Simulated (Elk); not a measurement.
# NiI2: which magnetic order is lowest

Does NiI2 prefer parallel or opposed moments, or none?

Main program and level: Elk 11.2.3 (patched build); PBE; all-electron APW+lo, Dirac cores, scalar-relativistic bands.

This is a report of a sequence of runs, with most program output left out.

The database entry behind the starting cell differs from later determinations by our own check (an axis about 0.9 % short against later determinations), so it need not match the best structure at ambient conditions.

## Step 1: The structure

Symmetry: R-3m, No. 166, trigonal system. The conventional cell has a = 3.892 Å, b = 3.892 Å, c = 19.634 Å, α = 90.00°, β = 90.00°, γ = 120.00°. Nearest to Ni lie 6 I at 2.78 Å. Nearest to I lie 3 Ni at 2.78 Å. Farther neighbours and most contacts between anions are not listed.

## Step 2: Order 1, typed as ferro +

Parallel moments need no larger cell; this start tests for a ferromagnetic state only.

The last three numbers of an atom's line are a seed field in its sphere. It points against the wanted moment and shrinks by the factor reducebf each loop.

elk.in

```
tasks
  0

xctype
  20

reducebf
  0.6

epsengy
  1e-05

maxscl
  100

rgkmax
  7.0

nempty
  12

swidth
  0.003

lmaxi
  3

spinpol
  .true.

sppath
  './'

avec
  3.67740703852 2.12315194353 12.36762757703
  -3.67740703852 2.12315194353 12.36762757703
  0.00000000000 -4.24630388725 12.36762757703

atoms
  2
  'Ni.in'
  1
  0.0000000000 0.0000000000 0.0000000000   0.000000 0.000000 -0.200000
  'I.in'
  2
  0.2500000000 0.2500000000 0.2500000000   0.000000 0.000000 0.000000
  0.7500000000 0.7500000000 0.7500000000   0.000000 0.000000 0.000000

ngridk
  6 6 6
```

The run is started by

```sh
$ OMP_NUM_THREADS=2 elk
```

Run time: 7.5 min. Hardware: 2 threads of Arm Neoverse N1, shared host; peak memory 0.31 GiB.

Spin moment in the muffin-tin sphere by atom:

```
atom  spin moment in the muffin-tin sphere (μB)
 Ni1                                       1.25
  I2                                       0.24
  I3                                       0.24
```

Numbers from this step:

* density of states at the Fermi level: 0.9726 states/eV/cell
* moment between the spheres: 0.1701 μB
* magnetization: 1.901 μB
* final state: ferromagnetic

After 20 cycles the largest moment stands at 1.25 μB.

## Step 3: Run 2 (antiferro q=(0,0,1/2) +-)

Another pattern of signs weighs the neighbour shells otherwise.

This order needs a doubled cell of 6 atoms. Its mesh is chosen so that both cells sample the same points.

elk.in

```
tasks
  0

xctype
  20

reducebf
  0.6

epsengy
  1e-05

maxscl
  100

rgkmax
  7.0

nempty
  12

swidth
  0.003

lmaxi
  3

spinpol
  .true.

sppath
  './'

avec
  3.67740703852 2.12315194353 12.36762757703
  -3.67740703852 2.12315194353 12.36762757703
  0.00000000000 -8.49260777449 24.73525515406

atoms
  2
  'Ni.in'
  2
  0.0000000000 0.0000000000 0.0000000000   0.000000 0.000000 -0.200000
  0.0000000000 0.0000000000 0.5000000000   0.000000 0.000000 0.200000
  'I.in'
  4
  0.2500000000 0.2500000000 0.1250000000   0.000000 0.000000 0.000000
  0.2500000000 0.2500000000 0.6250000000   0.000000 0.000000 0.000000
  0.7500000000 0.7500000000 0.3750000000   0.000000 0.000000 0.000000
  0.7500000000 0.7500000000 0.8750000000   0.000000 0.000000 0.000000

ngridk
  6 6 3
```

The run is started by

```sh
$ OMP_NUM_THREADS=2 elk
```

It took 28 min on 2 threads; peak memory 0.49 GiB.

The run was cut off at its time limit.

It was cut off while still iterating. More time helps where the residual falls; where it has stalled, the mixing must change.

After 14 loops the RMS change of the potential stands at 5e-05 Ha, and it does not fall steadily.

## Step 4: Order 3, typed as no spin polarisation

This run holds no moments, which gives a state to set the others against.

elk.in

```
tasks
  0

xctype
  20

epsengy
  1e-05

maxscl
  100

rgkmax
  7.0

nempty
  12

swidth
  0.003

lmaxi
  3

sppath
  './'

avec
  3.67740703852 2.12315194353 12.36762757703
  -3.67740703852 2.12315194353 12.36762757703
  0.00000000000 -4.24630388725 12.36762757703

atoms
  2
  'Ni.in'
  1
  0.0000000000 0.0000000000 0.0000000000   0.000000 0.000000 0.000000
  'I.in'
  2
  0.2500000000 0.2500000000 0.2500000000   0.000000 0.000000 0.000000
  0.7500000000 0.7500000000 0.7500000000   0.000000 0.000000 0.000000

ngridk
  6 6 6
```

The run is started by

```sh
$ OMP_NUM_THREADS=2 elk
```

It took 61 s on 2 threads; peak memory 0.12 GiB.

Read from the output:

```
density of states at the Fermi level : 4.731 states/eV/cell
final state                          : non-magnetic (no spin polarisation)
```

It lies 213 meV a seeded atom over the first start.

## Step 5: Energies of the orders

These are free energies at a smearing of 0.0816 eV, so its entropy term is in the differences. They are divided by the number of seeded atoms, so that cells of unlike size compare. Wavevectors q in the names are fractions of the reciprocal vectors of the first run's cell.

Orders:

```
               start    final state  typed order kept  energy over the lowest (meV a seeded atom)  largest sphere moment (μB)  net moment (μB a primitive cell)  DOS at the Fermi level (states/eV a primitive cell)  mesh matched  CPU time (s)
             ferro +  ferromagnetic               yes                                           0                       1.254                             1.901                                               0.9726           yes         884.4
no spin polarisation   non-magnetic                 -                                       212.6                           0                                 0                                                4.731           yes         111.1
```

## Step 6: The lowest state with spin–orbit coupling

Orbital moments arise only with spin–orbit coupling, and measured moments hold them.

The run goes on from the saved lowest state, with the moments along the z axis of the cell.

elk.in: that of step 4 with these lines changed.

```diff
@@ -1,3 +1,4 @@
 tasks
-  0
+  1
+  15
 
@@ -5,2 +6,5 @@
   20
+
+reducebf
+  0.6
 
@@ -24,2 +28,11 @@
 
+spinpol
+  .true.
+
+spinorb
+  .true.
+
+cmagz
+  .true.
+
 sppath
@@ -36,3 +49,3 @@
   1
-  0.0000000000 0.0000000000 0.0000000000   0.000000 0.000000 0.000000
+  0.0000000000 0.0000000000 0.0000000000   0.000000 0.000000 -0.000200
   'I.in'
```

The run is started by

```sh
$ OMP_NUM_THREADS=2 elk
```

Run time: 9.1 min. Hardware: 2 threads; peak memory 0.31 GiB.

Spin moment in the muffin-tin sphere by atom:

```
atom  spin moment in the muffin-tin sphere (μB)
 Ni1                                       1.23
  I2                                       0.22
  I3                                       0.22
```

Numbers from this step:

```yaml
density_of_states_at_the_fermi_level: 1.022 states/eV/cell
moment_between_the_spheres: 0.1595 μB
magnetization: 1.832 μB
final_state: ferromagnetic
```

Orbital moment <L> in the sphere by atom:

```csv
atom,x (μB),y (μB),z (μB),size
Ni1,0.0000,0.0000,0.0759,0.0759
I2,0.0000,0.0000,0.0062,0.0062
I3,0.0000,0.0000,0.0062,0.0062
```

## Step 7: What came out

```
lower run                                                            : with moments
largest site moment                                                  : 1.25 μB
next state                                                           : non-magnetic, 213 meV a seeded atom higher
energy gained by spin polarisation                                   : 213 meV a seeded atom
with spin–orbit coupling: largest spin moment and its orbital moment : 1.23 and 0.0759 μB
```

**Reading.** No opposed order could be compared. The parallel start holds moments up to 1.25 μB. 1 start gave no converged result and is missing from the ranking; a lower order may hide there. The orbital moment is parallel to the spin, as Hund's third rule has it for a shell over half filled. No antiferromagnetic order was obtained, so the session says nothing on how the moments order. With a GGA and lmaxo under 10 this build's totals carry angular errors that reach some ten meV an atom in oxides, so smaller differences are in doubt.

[Logs and program files are shortened in this print: banners, set-up blocks, solver, clock and traceback lines can be left out without a mark of their own.]

[Logs are printed without paths, hosts, clocks, repeated set-up lines and the standing remarks that a program may print on its own settings, such as how far it seeks lower states.]

[Hosts, paths, dates, database ids (printed as entryN), source tags and the programs' standing remarks are cut or masked in the printed files.]

[Where a cell is said to come from a database of computed structures, the database is the Materials Project.]
